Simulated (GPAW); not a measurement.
# HfTa: what the settings do to the optical spectrum, part 2 of 2

Settings are changed, step by step, from a base run on HfTa.

GPAW 26.7.0; DFT, PBE, plane-wave PAW (GPAW data sets), scalar-relativistic, RPA, optical limit.

So far. Step 4 (Dielectric function, RPA): The Im ε (E ∥ x) has a distinct peak at 4.79 eV.  Step 6 (Carrier damping, 0.4 eV): The centre of weight of the strongest loss peak stays at 19.2 eV, at about the same cost with the bands' step included (this step alone took 37 s, against 37 s). The two runs hold different numbers of directions, so their times don't compare closely.

## (7) Fewer bands (continued)

The runs together. Table of Im ε by photon energy; read off at these points:

```csv
photon energy (eV),base run,fewer bands
1.0,20.1,20.1
2.0,6.02,6.02
3.0,10.0,10.0
4.0,11.4,11.4
4.8,14.5,14.5
5.0,13.3,13.3
6.0,8.03,8.01
7.0,4.40,4.39
8.0,4.02,4.00
9.0,3.59,3.51
10.0,3.03,2.02
11.0,2.12,0.835
12.0,1.82,0.181
13.0,1.62,-
14.0,1.75,-
15.0,0.861,-
16.0,0.633,-
17.0,0.330,-
18.0,0.250,-
19.0,0.242,-
20.0,0.170,-
21.0,0.129,-
22.0,0.112,-
23.0,0.0943,-
24.0,0.0769,-
25.0,0.0523,-
26.0,0.0479,-
```

The Im ε (base run) has a distinct peak at 4.79 eV. 

## (8) Coarser mesh, 8×8×4

A change of the response mesh tests the sum over the zone.

This step: DFT, PBE, plane-wave PAW (GPAW data sets), scalar-relativistic, bands at fixed density (GPAW 26.7.0).

The input, nscf.py:

```python
from ase.dft.bandgap import bandgap
from gpaw import GPAW, FermiDirac

calc = GPAW('gs.gpw').fixed_density(kpts={'size': (8, 8, 4), 'gamma': True}, nbands=41, convergence={'bands': 35},
                                    occupations=FermiDirac(0.05), txt='nscf.txt')
print('gap (eV)', bandgap(calc, output=None)[0])
print('direct gap (eV)', bandgap(calc, direct=True, output=None)[0])
print('top band over the Fermi level (eV)', min(calc.get_eigenvalues(kpt=k)[34] for k in range(len(calc.get_ibz_k_points()))) - calc.get_fermi_level())
calc.write('full.gpw', mode='all')
```

Command:

```sh
OMP_NUM_THREADS=1 python nscf.py
```

Numbers of over 12 decimals in the logs are rounded to 6 here.

Output:

```text
Diagonalizing LCAO Hamiltonian
Converting LCAO to pw mode
convergence criteria:
- Maximum integral of absolute [eigenst]ate change: 4e-08 eV^2 / valence electron
maximum number of iterations: 150

SCF iterations
|iter     |      energy | eigst |  dens |
|iter:   1||             | +3.10 |       |
|iter:   2||             | +1.56 |       |
|iter:   3||             | +0.59 |       |
[...]
|iter:  12||             | -6.57 |       |
|iter:  13||             | -7.21 |       |
|iter:  14||             | -7.93c|       |
SCF steps: 14
  __  _  _
 | _ |_)|_||  |
 |__||  | ||/\| - 26.7.0

Versions:
  Python: 3.12.14
  ASE:    3.29.0
  Numpy:  2.5.5
  Scipy:  1.18.1
  Libxc:  7.0.0

Input parameters:
  mode=PW(ecut=450.000000),
  convergence={'bands': 35},
  gpts=array([15, 15, 24]),
  kpts=MonkhorstPack(size=(8, 8, 4), gamma=True),
  maxiter=150,
  nbands=41,
  occupations=Occupations(name='fermi-dirac', width=0.05, fixmagmom=False),
  parallel={},
  xc=XC(name='PBE')

--- standard output ---
gap (eV) 0.0
direct gap (eV) 0.0
top band over the Fermi level (eV) 27.093020
```

It took 39 s on 1 thread of Arm Neoverse V2, shared host; peak memory 0.19 GiB.

## (9) Dielectric function on the coarser mesh, 8×8×4

The spectrum is a sum over the zone, so the mesh is the first thing to converge.

This step: DFT, PBE, plane-wave PAW (GPAW data sets), scalar-relativistic, RPA, optical limit (GPAW 26.7.0).

The input, df.py:

```python
from gpaw.response.df import DielectricFunction

df = DielectricFunction('full.gpw', frequencies={'type': 'nonlinear', 'domega0': 0.03, 'omega2': 8},
                        ecut=30,
                        eta=0.1,
                        nbands=35,
                        rate=0.05,
                        txt='df.txt')
for direction in ['x']:
    df.get_dielectric_function(xc='RPA', direction=direction, filename=f'df_{direction}.csv')
```

Command:

```sh
OMP_NUM_THREADS=1 python df.py
```

Output:

```text
Using integrator: PointIntegrator
NonLinearFrequencyDescriptor(from 0.000 to 99.342 eV, 540 points)
Nonperiodic BCs:  [False False False]
Using integrator: PointIntegrator
NonLinearFrequencyDescriptor(from 0.000 to 99.342 eV, 540 points)
Nonperiodic BCs:  [False False False]
Using integrator: PointIntegrator

Calculating chi0 body with:
    Ground state adapter containing:
    Number of spins: 1
    Number of kpoints: 256
    Number of irreducible kpoints: 63
    Number of completely occupied states: 10
    Number of partially occupied states: 14

[...]
Integral kind: spectral function wings

Calculating drude chi0 with:
    Number of frequency points:540
    Plasma frequency decay rate: 0.05 eV

    Ground state adapter containing:
    Number of spins: 1
    Number of kpoints: 256
    Number of irreducible kpoints: 63
    Number of completely occupied states: 10
    Number of partially occupied states: 14

Symmetries of q_c:
    Direct symmetries (Uq -> q): 8
    Indirect symmetries (TUq -> q): 0
In total 8 allowed symmetries.

63 groups of equivalent kpoints. 75.390625% reduction.

Integral kind: intraband
Plasma frequency:
[[6.98+0.j 0.  +0.j 0.  +0.j]
 [0.  +0.j 5.49-0.j 0.  +0.j]
 [0.  +0.j 0.  +0.j 6.83+0.j]]
```

The job ended after 6.8 s (1 thread; peak memory 0.25 GiB).

The sum runs over mesh points 0.32 Å⁻¹ apart with no interpolation, so peaks are partly noise of the mesh, and the Drude plasma energy, a sum over the Fermi surface, isn't converged.

The Im ε has structure finer than the step of the table below, so its rows give means over 1 eV, whole bins alone (the curve runs from 0.305 to 26.9 eV). Peaks (eV: height): base run 4.8: 14.5; dielectric function on the coarser mesh, 8×8×4 1.8: 8.90, 3.4: 15.5, 4.4: 14.9, 4.9: 12.6, 8.6: 5.22, 9.3: 5.16.

The runs together. The Im ε by photon energy; means over each step:

```csv
photon energy (eV),base run,"dielectric function on the coarser mesh, 8×8×4"
1,28.5,23.7
2,6.95,6.55
3,10.1,10.8
4,11.8,12.2
5,12.6,10.9
6,7.88,8.47
7,4.27,4.53
8,3.95,3.58
9,3.73,3.96
10,2.97,2.73
11,2.04,1.95
12,1.83,1.84
13,1.69,1.74
14,1.59,1.63
15,0.874,0.876
16,0.618,0.591
17,0.337,0.323
18,0.252,0.260
19,0.238,0.233
20,0.172,0.170
21,0.129,0.141
22,0.112,0.107
23,0.0925,0.0866
24,0.0716,0.0719
25,0.0529,0.0477
26,0.0486,0.0486
```

The centre of weight of the strongest loss peak stays at 19.2 eV, in 16 % of the base run's time with the bands' step included (this step alone took 6.8 s, against 37 s). The two runs hold different numbers of directions, so their times don't compare closely.

## (10) What came out

* centre of weight of the strongest loss peak in the window, first axis: 19.2 eV

In words: The centre of weight of the loss peak changes by under 1 % in “dielectric function on the coarser mesh, 8×8×4” and “carrier damping, 0.4 eV”. The carriers' damping of 0.05 eV is typed, not computed; it shapes the response at the lowest energies. Spin-orbit coupling is left out although heavy atoms are present. The curves end at 27 eV, about where the summed bands run out. In this version of GPAW the matrix elements of the optical limit are incomplete, which can lower ε − 1 by up to a tenth where first-row anions or d states rule, and shift it by more in d metals. GPAW's carrier term has the form −ωp²/(ω + i·rate)², which damps like twice the rate and fails at low energy, so the curves leave the lowest energies out. In the base run the sum runs over mesh points 0.14 Å⁻¹ apart with no interpolation, so peaks are partly noise of the mesh, and the Drude plasma energy, a sum over the Fermi surface, isn't converged.

[Machine, clock and banner lines and Python warnings are left out of the logs.]

[Logs are printed without paths, hosts, clocks, repeated set-up lines and the standing remarks that a program may print on its own settings, such as how far it seeks lower states.]

[Hosts, paths, dates, database ids (printed as entryN), source tags and the programs' standing remarks are cut or masked in the printed files.]
